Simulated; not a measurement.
**SnSe2: what the settings do to the optical spectrum**

How far do the settings move the optical read-outs of SnSe2?

Calculated with an electronic-structure code; DFT, PBE, plane-wave PAW, default files, scalar-relativistic, independent-particle optical response without local fields.

This is a report of a sequence of runs, with most program output left out.

**1. The structure**

It takes space group P-3m1 (No. 164, trigonal). The conventional cell has a = 3.811 Å, b = 3.811 Å, c = 6.136 Å, α = 90.00°, β = 90.00°, γ = 120.00°. Nearest to Sn lie 6 Se at 2.68 Å. Se has 3 Sn at 2.68 Å nearest. Farther neighbours and most contacts between anions are not listed.

Structure file:

```cif
data_structure
_symmetry_space_group_name_H-M 'P-3m1'
_symmetry_Int_Tables_number 164
_cell_length_a 3.8110
_cell_length_b 3.8110
_cell_length_c 6.1360
_cell_angle_alpha 90.000
_cell_angle_beta 90.000
_cell_angle_gamma 120.000
_cell_volume 77.18
loop_
_atom_site_label
_atom_site_type_symbol
_atom_site_symmetry_multiplicity
_atom_site_Wyckoff_symbol
_atom_site_fract_x
_atom_site_fract_y
_atom_site_fract_z
_atom_site_occupancy
Sn1 Sn 1 a 0.00000 0.00000 0.00000 1
Se1 Se 2 d 0.66667 0.33333 0.75100 1
```

**2. Spectrum**

The spectrum is a sum over vertical transitions between filled and empty bands at the fixed density, so many empty bands are needed.

The input, input.yaml:

```yaml
crystal:
  lattice:
    - [3.811, 0.0, 0.0]
    - [-1.9055, 3.3004228138, 0.0]
    - [0.0, 0.0, 6.136]
  atoms:
    - { symbol: Sn, position: [0.0, 0.0, 0.0] }
    - { symbol: Se, position: [0.6666666667, 0.3333333333, 0.751] }
    - { symbol: Se, position: [0.3333333333, 0.6666666667, 0.249] }
kpoints:
  mp_grid: { grid: [7, 7, 4] }
scf:
  occupations: { method: fixed }
hamiltonian:
  xc: pbe
  pseudopotentials: { kind: paw }
output:
  optics:
    e_range: [0, 20]
    de: 0.05
    sigma: 0.1
    nscf_kmesh: { grid: [9, 9, 5] }
    bands: { spectra_wanted_up_to: 20 }
```

Run with:

```
> dft run input.yaml --threads 4 --pin off --max-ram 8192MiB --backend cpu --events-out ev --progress --plain --runs-dir out
```

It took 81 s on 4 threads of Arm Neoverse V2, shared host; peak memory 1.1 GiB.

Read-outs, printed or worked out from the files:

| Property | Result |
| --- | --- |
| electronic dielectric constant ε∞, mean over x, y and z (by symmetry where fewer were run) | 11.51 |
| absorption onset, first axis (α over 10⁴ cm⁻¹, or the direct gap if that lies higher) | 1.275 eV |
| main peak of Im epsilon, first axis | 3.867 eV |
| centre of weight of the strongest loss peak in the window | 17.44 eV |
| photocurrent from vertical transitions in a film 500 nm thick on a perfect mirror (two passes), AM1.5G, no front reflection, all carriers collected | 37.62 mA/cm² |
| least direct gap on the mesh | 1.104 eV |
| bands summed | 61 |
| spectra valid up to | 29.34 eV |
| program's estimate of the k-sum error in Im epsilon | 0.07 % |
| electrons in the f-sum | 22.38 |

The Im ε has structure finer than the step of the table below, so its rows give means over 0.5 eV, whole bins alone (the curve runs from 0 to 20 eV). Peaks (eV: height): E ∥ x or y 3.85: 19.1, 5.00: 17.4, 8.45: 5.70; E ∥ z 1.80: 10.2, 5.10: 17.9, 5.75: 18.1, 8.45: 6.05.

Im ε against photon energy; means over each step:

```tsv
photon energy (eV)	E ∥ x or y	E ∥ z
0.5	0	0
1.0	0.0342	0.212
1.5	2.27	5.93
2.0	5.24	9.75
2.5	6.88	6.63
3.0	7.09	3.95
3.5	16.4	3.41
4.0	17.6	5.15
4.5	15.5	9.27
5.0	16.1	16.3
5.5	11.0	15.7
6.0	8.60	13.7
6.5	5.58	8.36
7.0	4.14	4.80
7.5	2.69	3.32
8.0	3.46	4.04
8.5	5.04	5.60
9.0	3.48	4.61
9.5	2.73	3.58
10.0	2.10	2.75
10.5	1.75	1.76
11.0	1.55	1.46
11.5	1.28	1.36
12.0	1.04	1.24
12.5	0.973	0.970
13.0	0.932	0.767
13.5	0.906	0.713
14.0	0.813	0.611
14.5	0.612	0.508
15.0	0.471	0.413
15.5	0.414	0.372
16.0	0.382	0.395
16.5	0.309	0.346
17.0	0.296	0.320
17.5	0.294	0.309
18.0	0.265	0.281
18.5	0.246	0.242
19.0	0.209	0.214
19.5	0.183	0.190
```

**3. All-electron LAPW**

An all-electron basis checks the pseudopotential approximation; it sums at mesh points, without interpolation.

This step: DFT, PBE, all-electron LAPW, scalar-relativistic, independent-particle optical response without local fields.

input.yaml, as its differences from that of step 2:

```diff
@@ -15,3 +15,3 @@
   xc: pbe
-  pseudopotentials: { kind: paw }
+  pseudopotentials: { kind: all_electron, lapw: {} }
 output:
@@ -21,3 +21,3 @@
     sigma: 0.1
-    nscf_kmesh: { grid: [9, 9, 5] }
+    nscf_kmesh: { grid: [12, 12, 7] }
     bands: { spectra_wanted_up_to: 20 }
```

It took 45 s on 4 threads; peak memory 0.9 GiB.

This step gave:

| Property | Result |
| --- | --- |
| electronic dielectric constant ε∞, mean over x, y and z (by symmetry where fewer were run) | 11.54 |
| least direct gap on the mesh | 1.108 eV |
| bands summed | 81 |
| spectra valid up to | 33.85 eV |
| electrons in the f-sum | 25.11 |

The sum runs over mesh points 0.16 Å⁻¹ apart with no interpolation, so peaks are partly noise of the mesh and static values carry its error.

The Im ε, E ∥ x or y has structure finer than the step of the table below, so its rows give means over 0.5 eV, whole bins alone (the curve runs from 0 to 20 eV). Peaks (eV: height): base run 3.85: 19.1, 5.00: 17.4, 8.45: 5.70; all-electron LAPW 3.35: 19.1, 4.20: 23.9, 4.90: 21.7, 8.40: 5.84.

The runs together, line E ∥ x or y. The Im ε, E ∥ x or y by photon energy; means over each step:

```tsv
photon energy (eV)	base run	all-electron LAPW
0.5	0	0
1.0	0.0342	0.0702
1.5	2.27	2.41
2.0	5.24	5.59
2.5	6.88	6.13
3.0	7.09	7.78
3.5	16.4	17.2
4.0	17.6	17.1
4.5	15.5	13.8
5.0	16.1	17.8
5.5	11.0	10.6
6.0	8.60	8.49
6.5	5.58	5.55
7.0	4.14	4.29
7.5	2.69	2.62
8.0	3.46	3.43
8.5	5.04	4.96
9.0	3.48	3.75
9.5	2.73	2.45
10.0	2.10	2.29
10.5	1.75	1.64
11.0	1.55	1.57
11.5	1.28	1.28
12.0	1.04	1.02
12.5	0.973	1.04
13.0	0.932	0.885
13.5	0.906	0.896
14.0	0.813	0.863
14.5	0.612	0.595
15.0	0.471	0.448
15.5	0.414	0.432
16.0	0.382	0.376
16.5	0.309	0.312
17.0	0.296	0.297
17.5	0.294	0.302
18.0	0.265	0.258
18.5	0.246	0.236
19.0	0.209	0.228
19.5	0.183	0.174
```

ε∞ stays at 11.5 and the least direct gap goes from 1.10 to 1.11 eV, in 55 % of the base run's time. This run lacks the estimate for the higher bands; the summed bands alone gave 11.5 in the other. Part of this change is the error of a sum at mesh points without interpolation, not the method.

**4. Norm-conserving files**

Norm-conserving potentials need a higher cutoff and treat the core region otherwise than PAW, so they check the potentials.

This step: DFT, PBE, plane waves, norm-conserving files, scalar-relativistic, independent-particle optical response without local fields.

input.yaml, as its differences from that of step 3:

```diff
@@ -15,3 +15,3 @@
   xc: pbe
-  pseudopotentials: { kind: all_electron, lapw: {} }
+  pseudopotentials: { kind: nc }
 output:
@@ -21,3 +21,3 @@
     sigma: 0.1
-    nscf_kmesh: { grid: [12, 12, 7] }
+    nscf_kmesh: { grid: [9, 9, 5] }
     bands: { spectra_wanted_up_to: 20 }
```

Wall time 86 s (4 threads); peak memory 1.6 GiB.

Numbers from this step:

| Property | Result |
| --- | --- |
| absorption onset, first axis (α over 10⁴ cm⁻¹, or the direct gap if that lies higher) | 1.272 eV |
| main peak of Im epsilon, first axis | 3.865 eV |
| centre of weight of the strongest loss peak in the window | 17.14 eV |
| photocurrent from vertical transitions in a film 500 nm thick on a perfect mirror (two passes), AM1.5G, no front reflection, all carriers collected | 37.74 mA/cm² |
| least direct gap on the mesh | 1.082 eV |
| bands summed | 62 |
| spectra valid up to | 29.87 eV |
| program's estimate of the k-sum error in Im epsilon | 0.08 % |
| electrons in the f-sum | 24.35 |

The Im ε, E ∥ x or y has structure finer than the step of the table below, so its rows give means over 0.5 eV, whole bins alone (the curve runs from 0 to 20 eV). Peaks (eV: height): base run 3.85: 19.1, 5.00: 17.4, 8.45: 5.70; norm-conserving files 3.85: 19.1, 5.00: 17.3, 8.45: 5.63.

The runs together, line E ∥ x or y. The Im ε, E ∥ x or y by photon energy; means over each step:

```tsv
photon energy (eV)	base run	norm-conserving files
0.5	0	0
1.0	0.0342	0.0368
1.5	2.27	2.32
2.0	5.24	5.32
2.5	6.88	6.91
3.0	7.09	7.16
3.5	16.4	16.4
4.0	17.6	17.6
4.5	15.5	15.4
5.0	16.1	16.0
5.5	11.0	10.9
6.0	8.60	8.48
6.5	5.58	5.52
7.0	4.14	4.07
7.5	2.69	2.65
8.0	3.46	3.44
8.5	5.04	4.98
9.0	3.48	3.43
9.5	2.73	2.68
10.0	2.10	2.05
10.5	1.75	1.71
11.0	1.55	1.51
11.5	1.28	1.24
12.0	1.04	1.01
12.5	0.973	0.943
13.0	0.932	0.901
13.5	0.906	0.880
14.0	0.813	0.790
14.5	0.612	0.590
15.0	0.471	0.452
15.5	0.414	0.396
16.0	0.382	0.366
16.5	0.309	0.293
17.0	0.296	0.281
17.5	0.294	0.282
18.0	0.265	0.252
18.5	0.246	0.233
19.0	0.209	0.196
19.5	0.183	0.169
```

ε∞ stays at 11.5, the least direct gap goes from 1.10 to 1.08 eV, the onset stays at 1.27 eV and the main peak hardly moves (3.867 to 3.865 eV), at about the same cost.

**5. The ladder**

Times are for 4 threads of Arm Neoverse V2, shared host. The series side by side:

```tsv
no.	run	least direct gap on the mesh (eV)	electronic dielectric constant ε∞, mean over x, y and z (by symmetry where fewer were run)	time	memory (GiB)
1	spectrum	1.104	11.51	81 s	1.1
2	all-electron LAPW (k not converged)	1.108	11.54	45 s	0.90
3	norm-conserving files	1.082	11.54	86 s	1.6
```

**6. Summary of results**

| Item | Value |
| --- | --- |
| electronic dielectric constant ε∞, mean over x, y and z (by symmetry where fewer were run) (independent particles) | 11.5 |
| absorption onset, first axis (α over 10⁴ cm⁻¹, or the direct gap if that lies higher) | 1.27 eV |
| main peak of Im epsilon, first axis | 3.87 eV |
| centre of weight of the strongest loss peak in the window, first axis | 17.4 eV |
| photocurrent from vertical transitions in a film 500 nm thick on a perfect mirror (two passes), AM1.5G, no front reflection, all carriers collected | 37.6 mA/cm² |

ε∞ changes by under 1 % in “all-electron LAPW, against the summed bands alone” and “norm-conserving files”. The absorption coefficient passes 10⁴ cm⁻¹ at 1.27 eV, in the infrared, so it absorbs across the visible. Across the runs of step 5 the least direct gap on the mesh runs from 1.08 eV (norm-conserving files) to 1.11 eV (all-electron LAPW (k not converged)), while the wall time spans a factor of 1.9. Excitons and phonon-assisted transitions are missing, and so are local fields; PBE gaps are as a rule too small, which pulls the onset down and ε∞ up. In the base run ε includes the program's bounded estimate of what the bands above those summed add. Spin-orbit coupling is left out although heavy atoms are present.

[Logs are printed without paths, hosts, clocks, repeated set-up lines and the standing remarks that a program may print on its own settings, such as how far it seeks lower states.]

[Hosts, paths, dates, database ids (printed as entryN), source tags and the programs' standing remarks are cut or masked in the printed files.]
